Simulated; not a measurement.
# O_i (8-fold void) in SiO2 (P3_121), charge −1

Aim: the structure, spin and electronic states of O_i (8-fold void) in SiO2 (P3_121) with charge −1. The model is a cell of 72 host atoms with 1 O put in.

Program: an electronic-structure code. Level of theory: plane-wave PAW DFT, r2SCAN; relaxation and single points of a defect supercell at fixed charge in a uniform background. Results are calculated unless marked as measured.

**1. The starting structure**

The cell holds 73 atoms: 24 Si and 49 O. Its edges and angles: a = 9.842 Å, b = 9.842 Å, c = 10.833 Å, α = 90.0°, β = 90.0°, γ = 120.0°. It derives from SiO2 (space group P3_121). Nearest the centre at fractional (1.000, 0.173, 0.083): O73 at 0.00 Å, O54 at 2.26 Å, O6 at 2.26 Å, O59 at 2.27 Å, O7 at 2.27 Å, O13 at 2.39 Å, O44 at 2.39 Å, Si1 at 2.47 Å. The cell carries charge −1.

The host's dielectric constants go in as inputs: (2.49, 2.49, 2.52) for the electrons alone, (4.64, 4.64, 4.86) with the ions, computed on the host (DFPT, PBEsol, on the r2SCAN cell), and a cell off the functional's own equilibrium shifts the ionic part.

The cell's shortest repeat is 9.8 Å.

Spin is on, and the cell's moment is fixed at 1 μB.

**2. Relaxing the atoms, r2SCAN**

Each atom starts 0.05 Å or so off its site in a random direction: a symmetric start keeps its symmetry, and would miss off-centre moves and Jahn–Teller distortions. Forces are taken at one point at (¼, ¼, ¼). The cell holds 1 electron more than the neutral one, with a uniform background that keeps it neutral on the whole. The electron count is odd, so at least one spin is unpaired; this run locks the moment at 1 μB.

Input file qm1_M1.relax/input.yaml:

```yaml
crystal:
  lattice:
    - [9.84220413, 0.0, 0.0]
    - [-4.92110207, 8.52359881, 0.0]
    - [0.0, 0.0, 10.83306953]
  atoms:
    - { symbol: Si, position: [0.26551436, 0.26551436, 0.0] }
    - { symbol: Si, position: [0.0, 0.23448564, 0.33333333] }
    - { symbol: Si, position: [0.23448564, 0.0, 0.16666667] }
    - { symbol: O, position: [0.13451903, 0.2066065, 0.39229212] }
    - { symbol: O, position: [0.2933935, 0.42791253, 0.05895878] }
    - { symbol: O, position: [0.07208747, 0.36548097, 0.22562545] }
    - { symbol: O, position: [0.2066065, 0.13451903, 0.10770788] }
    - { symbol: O, position: [0.36548097, 0.07208747, 0.27437455] }
    - { symbol: O, position: [0.42791253, 0.2933935, 0.44104122] }
    - { symbol: Si, position: [0.26551436, 0.26551436, 0.5] }
    - { symbol: Si, position: [0.0, 0.23448564, 0.83333333] }
    - { symbol: Si, position: [0.23448564, 0.0, 0.66666667] }
    - { symbol: O, position: [0.13451903, 0.2066065, 0.89229212] }
    - { symbol: O, position: [0.2933935, 0.42791253, 0.55895878] }
    - { symbol: O, position: [0.07208747, 0.36548097, 0.72562545] }
    - { symbol: O, position: [0.2066065, 0.13451903, 0.60770788] }
    - { symbol: O, position: [0.36548097, 0.07208747, 0.77437455] }
    - { symbol: O, position: [0.42791253, 0.2933935, 0.94104122] }
    - { symbol: Si, position: [0.26551436, 0.76551436, 0.0] }
    - { symbol: Si, position: [0.0, 0.73448564, 0.33333333] }
    - { symbol: Si, position: [0.23448564, 0.5, 0.16666667] }
    - { symbol: O, position: [0.13451903, 0.7066065, 0.39229212] }
    - { symbol: O, position: [0.2933935, 0.92791253, 0.05895878] }
    - { symbol: O, position: [0.07208747, 0.86548097, 0.22562545] }
    - { symbol: O, position: [0.2066065, 0.63451903, 0.10770788] }
    - { symbol: O, position: [0.36548097, 0.57208747, 0.27437455] }
    - { symbol: O, position: [0.42791253, 0.7933935, 0.44104122] }
    - { symbol: Si, position: [0.26551436, 0.76551436, 0.5] }
    - { symbol: Si, position: [0.0, 0.73448564, 0.83333333] }
    - { symbol: Si, position: [0.23448564, 0.5, 0.66666667] }
    - { symbol: O, position: [0.13451903, 0.7066065, 0.89229212] }
    - { symbol: O, position: [0.2933935, 0.92791253, 0.55895878] }
    - { symbol: O, position: [0.07208747, 0.86548097, 0.72562545] }
    - { symbol: O, position: [0.2066065, 0.63451903, 0.60770788] }
    - { symbol: O, position: [0.36548097, 0.57208747, 0.77437455] }
    - { symbol: O, position: [0.42791253, 0.7933935, 0.94104122] }
    - { symbol: Si, position: [0.76551436, 0.26551436, 0.0] }
    - { symbol: Si, position: [0.5, 0.23448564, 0.33333333] }
    - { symbol: Si, position: [0.73448564, 0.0, 0.16666667] }
    - { symbol: O, position: [0.63451903, 0.2066065, 0.39229212] }
    - { symbol: O, position: [0.7933935, 0.42791253, 0.05895878] }
    - { symbol: O, position: [0.57208747, 0.36548097, 0.22562545] }
    - { symbol: O, position: [0.7066065, 0.13451903, 0.10770788] }
    - { symbol: O, position: [0.86548097, 0.07208747, 0.27437455] }
    - { symbol: O, position: [0.92791253, 0.2933935, 0.44104122] }
    - { symbol: Si, position: [0.76551436, 0.26551436, 0.5] }
    - { symbol: Si, position: [0.5, 0.23448564, 0.83333333] }
    - { symbol: Si, position: [0.73448564, 0.0, 0.66666667] }
    - { symbol: O, position: [0.63451903, 0.2066065, 0.89229212] }
    - { symbol: O, position: [0.7933935, 0.42791253, 0.55895878] }
    - { symbol: O, position: [0.57208747, 0.36548097, 0.72562545] }
    - { symbol: O, position: [0.7066065, 0.13451903, 0.60770788] }
    - { symbol: O, position: [0.86548097, 0.07208747, 0.77437455] }
    - { symbol: O, position: [0.92791253, 0.2933935, 0.94104122] }
    - { symbol: Si, position: [0.76551436, 0.76551436, 0.0] }
    - { symbol: Si, position: [0.5, 0.73448564, 0.33333333] }
    - { symbol: Si, position: [0.73448564, 0.5, 0.16666667] }
    - { symbol: O, position: [0.63451903, 0.7066065, 0.39229212] }
    - { symbol: O, position: [0.7933935, 0.92791253, 0.05895878] }
    - { symbol: O, position: [0.57208747, 0.86548097, 0.22562545] }
    - { symbol: O, position: [0.7066065, 0.63451903, 0.10770788] }
    - { symbol: O, position: [0.86548097, 0.57208747, 0.27437455] }
    - { symbol: O, position: [0.92791253, 0.7933935, 0.44104122] }
    - { symbol: Si, position: [0.76551436, 0.76551436, 0.5] }
    - { symbol: Si, position: [0.5, 0.73448564, 0.83333333] }
    - { symbol: Si, position: [0.73448564, 0.5, 0.66666667] }
    - { symbol: O, position: [0.63451903, 0.7066065, 0.89229212] }
    - { symbol: O, position: [0.7933935, 0.92791253, 0.55895878] }
    - { symbol: O, position: [0.57208747, 0.86548097, 0.72562545] }
    - { symbol: O, position: [0.7066065, 0.63451903, 0.60770788] }
    - { symbol: O, position: [0.86548097, 0.57208747, 0.77437455] }
    - { symbol: O, position: [0.92791253, 0.7933935, 0.94104122] }
    - { symbol: O, position: [1.0, 0.173454, 0.083333] }
  host:
    repeats: [2, 2, 2]
    atoms:
      - { symbol: Si, position: [0.53102872, 0.53102872, 0.0] }
      - { symbol: Si, position: [0.0, 0.46897128, 0.66666667] }
      # ... 7 more atoms of the perfect host
total_charge: -1
basis:
  ecutwfc: 500
  xc_grid: 2
hamiltonian:
  xc: r2scan
  pseudopotentials: { kind: paw, paw: { folder: soft_1 } }
kpoints:
  mp_grid: { grid: [1, 1, 1], shift: [0.25, 0.25, 0.25] }
magnetization:
  spin_polarized: true
  initial_magnetization: 1
  spin_locking: { lock_magnetization: hard }
scf:
  occupations: { method: fixed }
  max_iter: 60
output:
  forces: true
  charged_corrections:
    epsilon: [2.49, 2.49, 2.52]
    static_epsilon: [4.64, 4.64, 4.86]
    defect_position: [1.0, 0.173454, 0.083333]
relax:
  f_tol: 0.02
  max_steps: 80
  random_displacement: { amplitude: 0.05, seed: 1935 }
checkpoint:
  write: "../qm1_M1.relax.run"
  compress: false
  write_wavefunctions: true
  write_every: 100000
```

Launch:

```bash
dft run input.yaml --threads 8 --pin off --max-ram 22609MiB --backend cpu --events-out ev --progress --plain --runs-dir out
```

Numbers of over 12 decimals in the logs are rounded to 6 here.

The program printed:

```text
[... repeated set-up lines and file paths are left out, and long positions are rounded to six places ...]
Warning: This run holds its total moment fixed (magnetization.spin_locking.lock_magnetization: hard) and mixes its density by anderson or broyden (scf.mixing.algorithm, typed or taken by auto). [...]
Engine: dft, aarch64-unknown-linux-gnu
Pseudopotentials: kind: paw
Pseudopotential: Si, paw, valence charge 4, recommended cutoff 500 eV (meta_gga), soft_1/Si.paw
Pseudopotential: O, paw, valence charge 6, recommended cutoff 500 eV (meta_gga), soft_1/O.paw
Functional definition: r2SCAN
  parameter k0 = 0.174
  parameter k1 = 0.065
  parameter a1 = 4.9479
  exchange = r2scan_x(k0 = k0, k1 = k1, a1 = a1)
  correlation = r2scan_c
Crystal: 73 atoms, lattice volume = 908.797 Å³
Basis set: ecut = 500 eV, 23025 PW (Γ), exchange–correlation on 144×144×160 points (8 copies of the dense FFT grid, shifted against one another)
Bands: 269, of which v1, the nominal top of the filled ones, is band 196 counted from 1 (195 counted from 0)
Symmetry: 1 space group operations
k-points: 1
Non-local potential: Si, projectors of the file, l = 0: 2, l = 1: 2, l = 2: 1
Non-local potential: O, projectors of the file, l = 0: 2, l = 1: 2, l = 2: 1
PAW form: soft (Blöchl's): semilocal exchange-correlation on the pseudo side does not see the compensation charge
PAW frozen core: Si, regenerated for the run's functional (the file was generated under x = pbe(κ = 0.804, μ = 0.219515), c = pbe(β = 0.066725))
PAW frozen core: O, regenerated for the run's functional (the file was generated under x = pbe(κ = 0.804, μ = 0.219515), c = pbe(β = 0.066725))
PAW one-centre angular grid: Si, 302 points (default); XC on 160 Gauss nodes
PAW one-centre angular grid: O, 302 points (default); XC on 160 Gauss nodes
Initial density: superposition of atomic densities (chi_scale 0.1, normalization cell, long waves kept (reshape's long-wave potential 0.18 eV rms))
Starting moments: Σ|m| = 1 μB on 73 of 73 sites
Initial wavefunctions: pseudopotential atomic-orbital guess
Functional: x = r2scan, c = r2scan; τ floored in thin density (d = 2e-4 eV/Å³)
SCF iter   1: F=—  HF=-43300.656664 eV  |F-HF|=—  |Δ(HF+E_count)|=         —  Δρ=6.59e-2 (↑6.47e-2 ↓6.59e-2)  dr2=1.37e2  dr2_τ=4.14e0  dr2_m=1.14e0  M=1.000 μB ∫|m|=1.054 μB  β_m=1.20  ethr=3.10e-3  ⟨swp⟩=5.0  Hψ=1750  notcnv=0  defer=140
preconditioner: auto → Resta (q_TF=auto, 2.371 Å⁻¹)  ε∞=2.9  [insulator: Δε(μ)=0.077 eV  Ē_g=15.165 eV  n_scr=212 (ndim 8)  ℏωp=21.2 eV  f_vac=0.005  ε∞_Penn≈2.9]
spin=Collinear: Resta preconditioning applied to the charge; magnetization (m = ρ↑ − ρ↓) channel mixes plain (no charge-response kernel on spin).
SCF iter   2: F=—  HF=-43275.723107 eV  |F-HF|=—  |Δ(HF+E_count)|=    2.49e1  Δρ=3.28e-2 (↑3.26e-2 ↓3.28e-2)  dr2=3.67e1  dr2_τ=4.06e-1  dr2_m=7.68e-3  M=1.000 μB ∫|m|=1.186 μB  β_m=1.20  ethr=3.10e-3  ⟨swp⟩=3.5  Hψ=959  notcnv=0  defer=143  κ⁻¹=1.0e0(r=1)
SCF iter   3: F=—  HF=-43273.567306 eV  |F-HF|=—  |Δ(HF+E_count)|=    2.16e0  Δρ=1.66e-2 (↑1.64e-2 ↓1.66e-2)  dr2=4.97e0  dr2_τ=9.18e-2  dr2_m=9.04e-3  M=1.000 μB ∫|m|=1.174 μB  β_m=1.20  ethr=3.10e-3  ⟨swp⟩=3.0  Hψ=870  notcnv=0  defer=142  κ⁻¹=5.9e-2(r=2)
SCF iter   4: F=—  HF=-43274.270735 eV  |F-HF|=—  |Δ(HF+E_count)|=   7.03e-1  Δρ=1.05e-2 (↑1.05e-2 ↓1.04e-2)  dr2=1.70e0  dr2_τ=3.99e-2  dr2_m=1.67e-3  M=1.000 μB ∫|m|=1.115 μB  β_m=1.20  ethr=1.27e-3  ⟨swp⟩=2.5  Hψ=490  notcnv=0  defer=140  κ⁻¹=7.8e-3(r=3)
SCF iter   5: F=—  HF=-43274.614779 eV  |F-HF|=—  |Δ(HF+E_count)|=   3.44e-1  Δρ=1.49e-3 (↑1.40e-3 ↓1.49e-3)  dr2=4.92e-2  dr2_τ=1.23e-3  dr2_m=2.06e-3  M=1.000 μB ∫|m|=1.132 μB  β_m=1.20  ethr=4.35e-4  ⟨swp⟩=3.0  Hψ=704  notcnv=0  defer=143  κ⁻¹=5.9e-4(r=4)
SCF iter   6: F=—  HF=-43274.636116 eV  |F-HF|=—  |Δ(HF+E_count)|=   2.13e-2  Δρ=1.03e-3 (↑9.93e-4 ↓1.03e-3)  dr2=2.16e-2  dr2_τ=5.56e-4  dr2_m=8.02e-5  M=1.000 μB ∫|m|=1.119 μB  β_m=1.20  ethr=1.26e-5  ⟨swp⟩=2.5  Hψ=857  notcnv=0  defer=143  κ⁻¹=9.0e-5(r=5)
SCF iter   7: F=—  HF=-43274.650011 eV  |F-HF|=—  |Δ(HF+E_count)|=   1.39e-2  Δρ=5.06e-4 (↑4.03e-4 ↓5.06e-4)  dr2=3.76e-3  dr2_τ=8.12e-5  dr2_m=7.58e-5  M=1.000 μB ∫|m|=1.118 μB  β_m=1.20  ethr=5.53e-6  ⟨swp⟩=2.5  Hψ=704  notcnv=0  defer=143  κ⁻¹=1.4e-5(r=6)
SCF iter   8: F=—  HF=-43274.653684 eV  |F-HF|=—  |Δ(HF+E_count)|=   3.67e-3  Δρ=3.17e-4 (↑2.02e-4 ↓3.17e-4)  dr2=1.12e-3  dr2_τ=1.24e-5  dr2_m=4.42e-5  M=1.000 μB ∫|m|=1.117 μB  β_m=1.20  ethr=9.61e-7  ⟨swp⟩=2.0  Hψ=769  notcnv=0  defer=143  κ⁻¹=6.7e-6(r=7)
SCF iter   9: F=—  HF=-43274.654376 eV  |F-HF|=—  |Δ(HF+E_count)|=   6.92e-4  Δρ=2.84e-4 (↑1.69e-4 ↓2.84e-4)  dr2=7.27e-4  dr2_τ=5.62e-6  dr2_m=3.19e-5  M=1.000 μB ∫|m|=1.117 μB  β_m=1.20  ethr=2.86e-7  ⟨swp⟩=2.5  Hψ=700  notcnv=0  defer=143  κ⁻¹=8.3e-7(r=8)
SCF iter  10: F=—  HF=-43274.654852 eV  |F-HF|=—  |Δ(HF+E_count)|=   4.76e-4  Δρ=2.53e-4 (↑1.51e-4 ↓2.53e-4)  dr2=5.44e-4  dr2_τ=3.38e-6  dr2_m=2.36e-5  M=1.000 μB ∫|m|=1.117 μB  β_m=1.20  ethr=1.86e-7  ⟨swp⟩=3.0  Hψ=703  notcnv=0  defer=143  κ⁻¹=8.8e-7(r=8)
[...]
relax step  21: F+E_penalty+E_count = -43281.28244062 eV  Δ(F+E_penalty+E_count) = -7.849e-4 eV  max|allowed force component| = 3.628e-2 eV/Å  Δτ_max = 0.0126 Å  (6 SCF iters, dr2 threshold 2.45e-6 eV, accepted)
[...]
relax step  22: F+E_penalty+E_count = -43281.28257079 eV  Δ(F+E_penalty+E_count) = -1.302e-4 eV  max|allowed force component| = 5.088e-3 eV/Å  Δτ_max = 0.0050 Å  (7 SCF iters, accepted)
NSCF: frozen V_eff on 1 k-points
the band table was solved once a step of the walk had ended and its energy, with any forces and stress, was formed, with the checks that follow a solve (2925 applications of the Hamiltonian). They found nothing against the state; [...]
iter 1 solved again at ethr=1.08e-11 eV; its pass at ethr=3.10e-3 eV (dr2=4.24e-8 eV) is discarded
SCF iter   1: F=—  HF=-43281.282571 eV  |F-HF|=—  |Δ(HF+E_count)|=         —  Δρ=1.42e-6 (↑1.42e-6 ↓1.42e-6)  dr2=4.24e-8  dr2_τ=1.19e-9  dr2_m=4.20e-10  M=1.000 μB ∫|m|=1.154 μB  β_m=1.20  ethr=1.08e-11  ⟨swp⟩=1.0  Hψ=1498  notcnv=0
SCF iter   2: F=-43281.282571 eV  HF=-43281.282571 eV  |F-HF|=2.86e-8  |Δ(HF+E_count)|=   2.12e-8  Δρ=1.07e-6 (↑1.02e-6 ↓1.07e-6)  dr2=2.46e-8  dr2_τ=5.04e-10  dr2_m=4.81e-11  M=1.000 μB ∫|m|=1.154 μB  ethr=1.08e-11  ⟨swp⟩=3.0  Hψ=1186  notcnv=0
SCF 23 converged in 2 iterations: F = -43281.282571 eV  dr2 = 2.46e-8
NSCF: frozen V_eff on 1 k-points
the band table was solved once a step of the walk had ended and its energy, with any forces and stress, was formed, with the checks that follow a solve (1851 applications of the Hamiltonian). They found nothing against the state; [...]
SCF converged after 2 iterations
Stability not checked: this state was not tested for a lower state beside it, because the mixer in use, unlike msr1, does not test its closes by its own steps (another_mixer; see scf.mixing.algorithm and scf.lower_state_search)
Magnetization: 1.0000 μB (196.0000 up, 195.0000 down)
Absolute magnetization: 1.1542 μB (∫|ρ↑−ρ↓|, with the PAW one-centre terms)
Spin contamination: 0.0057 ħ² per cell (⟨S²⟩ above its minimum at these occupations)
Per-site moments (μB) at R_I (Å): [(5.1454375188486786e-6, 0.661047), (-0.000851198, 0.657847), (-9.630394471261743e-6, 0.660933), [... 70 left out ...]
Free energy (F): -43281.282571 eV
Harris-Foulkes:  -43281.282571 eV  (|F-HF|=2.86e-8)
Internal energy: -43281.282571 eV  (E = F + TS)
E sigma→0 (E₀):  -43281.282571 eV
Fermi energy:    3.204764 (↑ 3.204764, ↓ 3.172815) eV
--- Per-component energies (eV) ---
  E_band       = -1921.406688
  E_kinetic    = 9588.079428
  E_local      = -23711.654273  (includes V_loc(G=0)·N_el)
  E_nonlocal   = 3046.808948
  E_hartree    = 8707.778333
  E_xc         = -4802.813678
  E_vxc        = -6339.317613  (∫ρ·V_xc dr)
  E_paw        = -20570.685251  (= ΣΔE_a)
  E_vpaw       = -2317.036303  (= ΣTr[D̂ρ^β])
  E_aug_tail   = 0.013802  (compensation charges beyond the density's cutoff)
  E_vtau       = 396.142458  (kinetic-family band-sum trace: ∫τ·v_τ [+ j·A + Jᵃ·Aᵃ] dr)
  E_ewald      = -15535.410370
  E_core_change = -3.399510  (= ΣΔE_core)
  E_smearing   = -0.000000  (= −TS)
  E_closure    = 0.000000  (closes the sum)
  E_deformation_potential = -11.958987  (in the stress; not in F)
  Σ components = -43281.282571   (vs F -43281.282571, Δ=0.00e0)
--- Forces (eV/Å), atoms counted from 1 ---
  atom   1  Si    -0.00002427    -0.00045528     0.00078976
  atom   2  Si     0.00170208     0.00068187     0.00018866
  [... 2 atoms left out ...]
  atom   5  O     -0.00010699     0.00000989     0.00007664
  atom   6  O      0.00001017    -0.00087737     0.00020632
  atom   7  O     -0.00010273     0.00038204    -0.00039241
  [... 5 atoms left out ...]
  atom  13  O     -0.00117489     0.00009747    -0.00103693
  [... 25 atoms left out ...]
  atom  39  Si     0.00080558    -0.00085867    -0.00454975
  [... 4 atoms left out ...]
  atom  44  O     -0.00213810     0.00504697     0.00338441
  [... 9 atoms left out ...]
  atom  54  O     -0.00004818    -0.00059786    -0.00023299
  [... 4 atoms left out ...]
  atom  59  O     -0.00091930    -0.00152193    -0.00314553
  [... 13 atoms left out ...]
  atom  73  O      0.00306771    -0.00152929    -0.00093412
  max |Σ_I F_I| component: 1.01e-3 eV/Å
--- Charged-cell corrections in eV (Makov–Payne, q = -1.000 e, ε = [4.640, 4.640, 4.860]) ---
  F (periodic)     = -43281.282571  (uncorrected; the corrections below are reported, never added to it)
  E_corr1          = +0.447975  (monopole, q²α_M/2ε̄L, of the cell on which ε is isotropic)
  F Makov-Payne    = -43280.834596  (F + E_corr1; no measured alignment; for a localised charge, not one spread in a band: unchecked)
  no potential alignment in this run, which stands beside a crystal: run the host's input off dft write-host-input, and read the two finished runs by dft place-levels (neither reads a slab, a wire or a sheet, whose cell leaves a vacuum)
--- Band table (eV) ---
  k-point 0 ↑: bands = ["-18.1749", "-18.0453", "-17.9867", "-17.9541", [... 261 left out ...] "15.0819", "15.1218", "15.2056", "15.2453"]
  k-point 0 ↓: bands = ["-18.1738", "-18.0449", "-17.9853", "-17.9521", [... 261 left out ...] "15.0954", "15.1263", "15.2086", "15.2495"]
--- Relaxed structure (22 steps of the walk, 20 accepted, 0 SCFs on fresh bases) ---
  F+E_penalty+E_count = -43281.28257079 eV   max|allowed force component| = 5.088e-3 eV/Å
  atoms:
    - { symbol: Si, position: [0.268671, 0.265426, 0.000569] }
    - { symbol: Si, position: [-0.013002, 0.237135, 0.341277] }
    [... 2 atoms left out ...]
    - { symbol: O, position: [0.289478, 0.422629, 0.063626] }
    - { symbol: O, position: [0.067590, 0.363515, 0.229847] }
    - { symbol: O, position: [0.232794, 0.136709, 0.105245] }
    [... 5 atoms left out ...]
    - { symbol: O, position: [0.131456, 0.203251, 0.897310] }
    [... 25 atoms left out ...]
    - { symbol: Si, position: [0.748007, 0.002300, 0.165318] }
    [... 4 atoms left out ...]
    - { symbol: O, position: [0.818638, 0.092232, 0.308404] }
    [... 9 atoms left out ...]
    - { symbol: O, position: [0.928498, 0.299136, 0.936475] }
    [... 4 atoms left out ...]
    - { symbol: O, position: [0.728610, 0.912138, 0.022378] }
    [... 13 atoms left out ...]
    - { symbol: O, position: [0.916097, 0.002858, 0.165369] }
```

It took 11 min on 8 threads of Arm Neoverse V2, shared host; peak memory 3.7 GiB; 70 min of CPU time.

Step by step:

```
step  energy less that of the first step (eV)  largest force component (eV/Å)
   1                                   0.0000                          5.4934
   2                                  -3.1366                          4.2490
   3                                  -5.5077                          1.1485
   4                                  -5.8683                          0.4981
   5                                  -5.9648                          0.7952
   6                                  -6.0669                          0.7686
   7                                  -6.0317                          1.9867
   8                                  -6.1994                          0.4664
   9                                  -6.2571                          0.4512
  10                                  -6.3250                          0.3643
  11                                  -6.3090                          1.2526
  12                                  -6.3708                          0.3152
  13                                  -6.4023                          0.2305
  14                                  -6.4385                          0.3175
  15                                  -6.4862                          0.3794
  16                                  -6.5360                          0.1837
  17                                  -6.5762                          0.1070
  18                                  -6.6051                          0.0637
  19                                  -6.6195                          0.0979
  20                                  -6.6251                          0.0696
  21                                  -6.6259                          0.0363
  22                                  -6.6260                          0.0051
```

Relaxation steps 7, 11 were tried and not accepted.

The atoms that moved most (Å, from the sites as typed, ahead of the random displacement, the mean shift of all atoms taken out):

```
atom      dx      dy      dz  length
 O73   0.017  -1.453   0.891   1.704
 O59  -0.556  -0.133  -0.394   0.695
 O44  -0.556   0.173   0.371   0.691
 O45   0.071   0.237   0.157   0.293
 O67   0.069  -0.198  -0.182   0.277
 O40   0.000   0.256   0.096   0.274
  O7   0.251   0.020  -0.025   0.253
 O24   0.250   0.017  -0.004   0.251
```

The largest force component ends at 0.0051 eV/Å, within the tolerance of 0.02 eV/Å. The energy fell by 6.63 eV, counted from the randomly displaced start.

Neighbours of O73 at the end:

```
atom  distance (Å)
Si39         1.652
 O44         2.222
 O59         2.226
  O7         2.787
 O24         2.791
 Si2         2.798
Si55         2.806
 O43         2.960
 O60         2.964
```

Among the atoms that came to bonding distance: Si39–O73 1.65 Å (from 2.47).

(Continued in part 2 of 2.)

[Logs are printed without paths, hosts, clocks, repeated set-up lines and the standing remarks that a program may print on its own settings, such as how far it seeks lower states.]

[Hosts, paths, dates, database ids (printed as entryN), source tags and the programs' standing remarks are cut or masked in the printed files.]

[A defect's name tells the site on which it was built; relaxed atoms can leave that site.]

[For some hosts the program warned that the k-mesh of the response run may be too coarse for force constants and the static dielectric constant; such warnings are not shown here.]
